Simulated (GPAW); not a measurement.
# Bands by layer and vacuum level of monolayer SiS2

Wanted: the bands by layer, the work function or ionisation potential, and valence spectra of monolayer SiS2.

Main program and level: GPAW 26.7.0; DFT, PBEsol, PAW datasets of GPAW, plane waves, scalar-relativistic.

**1. The structure**

Symmetry: P2_1/c, No. 14, monoclinic system. Conventional cell: a = 6.424 Å, b = 7.947 Å, c = 5.880 Å, α = 90.00°, β = 104.07°, γ = 90.00°. S has 2 Si at 2.13 to 2.14 Å nearest. Nearest to S lie 2 Si at 2.13 to 2.14 Å. Si has 4 S at 2.13 to 2.14 Å nearest. Farther neighbours and most contacts between anions are not listed.

As a file:

```xyz
12
Lattice="6.4240 0.0000 0.0000 0.0000 7.9469 0.0000 -1.4298 0.0000 5.7031" Properties=species:S:1:pos:R:3 pbc="T T T"
S     0.1491    2.8097    5.6128
S     4.1301    6.7832    2.9418
S     4.8450    5.1371    0.0903
S     0.8640    1.1637    2.7612
S     1.4016    7.1266    0.0820
S     4.3075    3.1531    2.7695
S     3.5926    0.8203    5.6211
S     0.6867    4.7937    2.9335
Si    0.5880    1.0766    0.6420
Si    5.1210    5.0500    2.2095
Si    4.4061    6.8703    5.0611
Si   -0.1269    2.8969    3.4935
```

**2. The crystal that the slab is cut from**

The crystal itself, as given and without relaxation, is the reference for what the surface changes.

File run.py:

```python
import json
import numpy as np
from ase import Atoms
from ase.parallel import paropen
from gpaw import GPAW, PW, FermiDirac, Mixer, MixerDif, setup_paths

setup_paths.insert(0, '.')
atoms = Atoms(['S', 'S', 'S', 'S', 'S', 'S', 'S', 'S', 'Si', 'Si', 'Si', 'Si'],
              cell=[[6.423979, 0.0, 0.0], [0.0, 7.946856, 0.0], [-1.429806, 0.0, 5.70307]],
              scaled_positions=[[0.242265, 0.353565, 0.984164], [0.757735, 0.853565, 0.515836], [0.757735, 0.646435, 0.015836], [0.242265, 0.146435, 0.484164], [0.221382, 0.896778, 0.014379], [0.778618, 0.396778, 0.485621], [0.778618, 0.103222, 0.985621], [0.221382, 0.603222, 0.514379], [0.116593, 0.135469, 0.112569], [0.883407, 0.635469, 0.387431], [0.883407, 0.864531, 0.887431], [0.116593, 0.364531, 0.612569]],
              pbc=(True, True, True))
params = dict(mode=PW(420),
              xc='PBEsol',
              kpts={'size': (4, 4, 4), 'gamma': True},
              occupations=FermiDirac(0.02),
              nbands=-4,
              maxiter=200,
              txt='gs.txt')
atoms.calc = calc = GPAW(**params)
atoms.get_potential_energy()
ef = calc.get_fermi_level()
nk, ns = len(calc.get_ibz_k_points()), calc.get_number_of_spins()
out = dict(free=atoms.get_potential_energy(force_consistent=True), ef=ef, nel=calc.get_number_of_electrons(), cell=atoms.cell[:], frac=atoms.get_scaled_positions(wrap=False),
           eig=[[calc.get_eigenvalues(k, s) for k in range(nk)] for s in range(ns)], forces=atoms.get_forces(apply_constraint=False))
with paropen('out.json', 'w') as f:
    json.dump(out, f, default=lambda a: a.tolist())
```

Command:

```sh
> gpaw-setup -f PBEsol S > setup.log
> gpaw-setup -f PBEsol Si > setup.log
> OMP_NUM_THREADS=1 mpirun -n 4 gpaw python run.py > run.log
```

Log:

```text
__  _  _
 | _ |_)|_||  |
 |__||  | ||/\| - 26.7.0

units:  Angstrom and eV
cores:  4
OpenMP: True

Versions:

Paths:

Git-hashes:

OMP_NUM_THREADS: 1

Environment variables:
  GPAW_CPUPY:          False
  GPAW_DEBUG:          False
  GPAW_MPI_BACKEND:    cgpaw
  GPAW_MPI_OPTIONS:    None
  GPAW_NO_C_EXTENSION: False
  GPAW_NO_GPU_MPI:     False
  GPAW_TRACE:          False
  GPAW_USE_GPUS:       False

Input parameters:
  mode=PW(ecut=420.0),
  kpts=MonkhorstPack(size=(4, 4, 4), gamma=True),
  maxiter=200,
  nbands=-4,
  occupations=Occupations(name='fermi-dirac', width=0.02, fixmagmom=False),
  xc=XC(name='PBEsol')

Diagonalizing LCAO Hamiltonian
Converting LCAO to pw mode

                      Si
         S
                S    S
           S
        Si             Si
                    S
          S    S
                      S
         Si

Atoms  # Å, Bohr magnetons
|    | symbol |         x |        y |        z |    initial magnetic moments |
|----|--------|-----------|----------|----------|-----------------------------|
|  0 |      S |  0.149142 | 2.809730 | 5.612756 | ( 0.0000,  0.0000,  0.0000) |
|  1 |      S |  4.130128 | 6.783158 | 2.941849 | ( 0.0000,  0.0000,  0.0000) |
|  2 |      S |  4.845031 | 5.137126 | 0.090314 | ( 0.0000,  0.0000,  0.0000) |
|  3 |      S |  0.864045 | 1.163698 | 2.761221 | ( 0.0000,  0.0000,  0.0000) |
|  4 |      S |  1.401594 | 7.126566 | 0.082004 | ( 0.0000,  0.0000,  0.0000) |
|  5 |      S |  4.307482 | 3.153138 | 2.769531 | ( 0.0000,  0.0000,  0.0000) |
|  6 |      S |  3.592579 | 0.820290 | 5.621066 | ( 0.0000,  0.0000,  0.0000) |
|  7 |      S |  0.686691 | 4.793718 | 2.933539 | ( 0.0000,  0.0000,  0.0000) |
|  8 |     Si |  0.588039 | 1.076553 | 0.641989 | ( 0.0000,  0.0000,  0.0000) |
|  9 |     Si |  5.121037 | 5.049981 | 2.209546 | ( 0.0000,  0.0000,  0.0000) |
| 10 |     Si |  4.406134 | 6.870303 | 5.061081 | ( 0.0000,  0.0000,  0.0000) |
| 11 |     Si | -0.126864 | 2.896875 | 3.493524 | ( 0.0000,  0.0000,  0.0000) |

Unit cell  # Å
| periodic |         x |        y |        z |  lengths |     angles |
|----------|-----------|----------|----------|----------|------------|
|      yes |  6.423979 | 0.000000 | 0.000000 | 6.423979 |  90.000000 |
|      yes |  0.000000 | 7.946856 | 0.000000 | 7.946856 | 104.074423 |
|      yes | -1.429806 | 0.000000 | 5.703070 | 5.879571 |  90.000000 |

Number of symmetries: 2
Symmetry operations  # r_c * U_cc + t_c -> r_c
|   | kind |            matrix            |
|---|------|------------------------------|
| 0 |  E   |  1, 0, 0,  0, 1, 0,  0, 0, 1 |
| 1 |  i   | -1, 0, 0,  0,-1, 0,  0, 0,-1 |

BZ-sampling:
  Number of BZ points: 64
  Number of IBZ points: 36

  Monkhorst-Pack size: [4, 4, 4]
  Monkhorst-Pack shift: [0.125, 0.125, 0.125]

K-points  # in reciprocal-cell coordinates
|     |                                coordinates |     weight |
|-----|--------------------------------------------|------------|
|   0 | (  0.00000000,   0.00000000,   0.00000000) | 0.01562500 |
|   1 | (  0.00000000,   0.00000000,   0.25000000) | 0.03125000 |
|   2 | (  0.00000000,   0.00000000,   0.50000000) | 0.01562500 |
|   3 | (  0.00000000,   0.25000000,  -0.25000000) | 0.03125000 |
|   4 | (  0.00000000,   0.25000000,   0.00000000) | 0.03125000 |
|   5 | (  0.00000000,   0.25000000,   0.25000000) | 0.03125000 |
|   6 | (  0.00000000,   0.25000000,   0.50000000) | 0.03125000 |
|   7 | (  0.00000000,   0.50000000,   0.00000000) | 0.01562500 |
|   8 | (  0.00000000,   0.50000000,   0.25000000) | 0.03125000 |
|   9 | (  0.00000000,   0.50000000,   0.50000000) | 0.01562500 |
| ... |                                            |            |
|  35 | (  0.50000000,   0.50000000,   0.50000000) | 0.01562500 |

Plane wave coefficients: 5716
Cutoff: 420.0 eV

Spin-components: 1 (collinear spins)
Bands:           36
Projectors:      60
Spin-degeneracy: 2
Datatype:        complex128

  Storage: CPU
  Wave functions: 117_967_104 bytes (29_491_776 per core)
  Projectors: 101_582_784 bytes (25_395_696 per core)

Parallelization:
  kpt:    4
  domain: 1
  band:   1

Density:
  Valence electrons: 64.0
  Components: 1
  Grid points: [32 40 28]
  Charge: 0.0  # |e|

Potential:
  Grid points: [32 40 28]

species:
  S:
    name:    Sulfur
    Z:       16.0
    valence: 6
    core:    10
    charge:  0.0  # [|e|]
    compensation charges:
      type: gauss
      rc: 0.24  # [Å]
      lmax: 2
    cutoffs:
      filter: 1.77  # [Å]
      core: 1.66  # [Å]
    projectors
    | kind |    occ | energy [eV] | rcut [Å] |
    |------|--------|-------------|----------|
    |   3s |  2.000 |     -17.192 |    0.974 |
    |   3p |  4.000 |      -6.978 |    0.979 |
    |    s |        |      10.020 |    0.974 |
    |    p |        |      20.234 |    0.979 |
    |    d |        |       0.000 |    0.900 |

    Using partial waves for S as LCAO basis

  Si:
    name:    Silicon
    Z:       14.0
    valence: 4
    core:    10
    charge:  0.0  # [|e|]
    compensation charges:
      type: gauss
      rc: 0.33  # [Å]
      lmax: 2
    cutoffs:
      filter: 1.86  # [Å]
      core: 2.06  # [Å]
    projectors
    | kind |    occ | energy [eV] | rcut [Å] |
    |------|--------|-------------|----------|
    |   3s |  2.000 |     -10.768 |    1.058 |
    |   3p |  2.000 |      -4.057 |    1.058 |
    |    s |        |      16.444 |    1.058 |
    |    p |        |      23.155 |    1.058 |
    |    d |        |       0.000 |    1.058 |

    Using partial waves for Si as LCAO basis

Reference energy: -118208.381479  # eV

eigensolver:
  PPCG
  Converge bands: occupied
  niter=2

density mixing:
  MSR1-Mixer
  Pratt-step length: 0.05
  Maximum mixing coefficient: 0.75
  Old densities: 10
  SVD Regularization: 0.005
  Good broyden scale: 1.0
  Trust region scale: 1.0
  Backstep threshold: 4.0
  History deletion threshold: 6.0
  Fourier metric: weight=20.0, sigma=0.015

occupation numbers:
  Fermi-Dirac:
    width: 0.0200  # eV

poisson solver:
  ecut: 3360.0  # eV

xc functional:
  name: PBEsol with 2 nearest neighbor stencil

Initialization done in: 3.560 s

convergence criteria:
- Maximum [total energy] change in last 3 cyles: 0.0005 eV / valence electron
- Maximum integral of absolute [dens]ity change: 0.0001 electrons / valence electron
- Maximum integral of absolute [eigenst]ate change: 4e-08 eV^2 / valence electron
maximum number of iterations: 200

SCF iterations
|iter     |     time |      energy | eigst |  dens |
|---------|----------|-------------|-------|-------|
|iter:   1|       0s |  -66.535737 | +0.19 |       |
|iter:   2|       2s |  -66.619246 | -1.38 | -0.94 |
|iter:   3|       5s |  -66.503962 | -1.01 | -0.98 |
|iter:   4|       7s |  -65.614130 | -1.52 | -1.19 |
|iter:   5|      10s |  -65.536618 | -2.28 | -1.52 |
|iter:   6|      12s |  -65.532928 | -3.16 | -1.97 |
|iter:   7|      14s |  -65.532697c| -4.25 | -2.47 |
|iter:   8|      17s |  -65.532729c| -5.48 | -3.04 |
|iter:   9|      20s |  -65.532732c| -6.56 | -3.56 |
|iter:  10|      22s |  -65.532732c| -7.55c| -4.14c|

Converged in 10 steps
SCF loop duration: 25.116 s (2.512 s/step)
Energy contributions relative to reference atoms: (reference = -118208.381479)

Energy contributions:
  Kinetic:          76.030415
  Coulomb:         -72.269123
  Zero:              0.131374
  External:          0.000000
  Xc:              -69.425398
  Entropy:          -0.000000
  Spinorbit:         0.000000
  ----------------------------
  Free energy:     -65.532732
  Extrapolated:    -65.532732

dipole moment: (-0.000010, -0.000016, -0.000011)  # |e|*Ang

Fermi level: 3.997
Eigenvalues  # (at kpt = [0.000, 0.000, 0.000])
| band index |      eig [eV] | occ [0-2] |
|------------|---------------|-----------|
|          0 |       -12.220 |     2.000 |
|        ... |               |           |
|         24 |         0.828 |     2.000 |
|         25 |         1.198 |     2.000 |
|         26 |         1.428 |     2.000 |
|         27 |         1.451 |     2.000 |
|         28 |         1.697 |     2.000 |
|         29 |         1.733 |     2.000 |
|         30 |         1.789 |     2.000 |
|         31 |         1.816 |     2.000 |
|         32 |         5.170 |     0.000 |
|         33 |         5.997 |     0.000 |
|         34 |         6.007 |     0.000 |
|         35 |         6.261 |     0.000 |

Gap: 3.178 eV
Transition (v -> c):
  (s=0, k=35, n=31, [0.50, 0.50, 0.50]) -> (s=0, k=0, n=32, [0.00, 0.00, 0.00])
Direct/indirect transitions are different
Direct gap: 3.354 eV
Transition at: (s=0, k=0, n=31, [0.00, 0.00, 0.00])

Forces  # eV/Ang
|        x |        y |        z |
|----------|----------|----------|
|  0.11164 |  0.16069 |  0.11801 |  # S    0
| -0.11164 |  0.16069 | -0.11801 |  # S    1
| -0.11164 | -0.16069 | -0.11801 |  # S    2
|  0.11164 | -0.16069 |  0.11801 |  # S    3
|  0.25602 | -0.14605 |  0.03410 |  # S    4
| -0.25602 | -0.14605 | -0.03410 |  # S    5
| -0.25602 |  0.14605 | -0.03410 |  # S    6
|  0.25602 |  0.14605 |  0.03410 |  # S    7
| -0.03266 |  0.01947 | -0.03437 |  # Si   8
|  0.03266 |  0.01947 |  0.03437 |  # Si   9
|  0.03266 | -0.01947 |  0.03437 |  # Si  10
| -0.03266 | -0.01947 | -0.03437 |  # Si  11

Force computation time: 0.597  # s
```

Elapsed: 32 s, on 4 MPI ranks of Intel Xeon Platinum 8488C (Sapphire Rapids), shared host; 2.1 min of CPU time.

This step gave:

```
free energy       : -65.5327 eV
Fermi energy      : 3.997 eV
gap on the k-mesh : 3.178 eV
```

At this level the gap is 3.18 eV on the k-mesh of the self-consistent run, which can miss the band edges.

[end of part 1 of 4]

[Logs are printed without paths, hosts, clocks, repeated set-up lines and the standing remarks that a program may print on its own settings, such as how far it seeks lower states.]

[Hosts, paths, dates, database ids (printed as entryN), source tags and the programs' standing remarks are cut or masked in the printed files.]

[Maps of the electrostatic potential energy from the unnamed code leave out the sawtooth potential of an applied field or a dipole correction, so their vacuum need not be flat; work functions include it.]
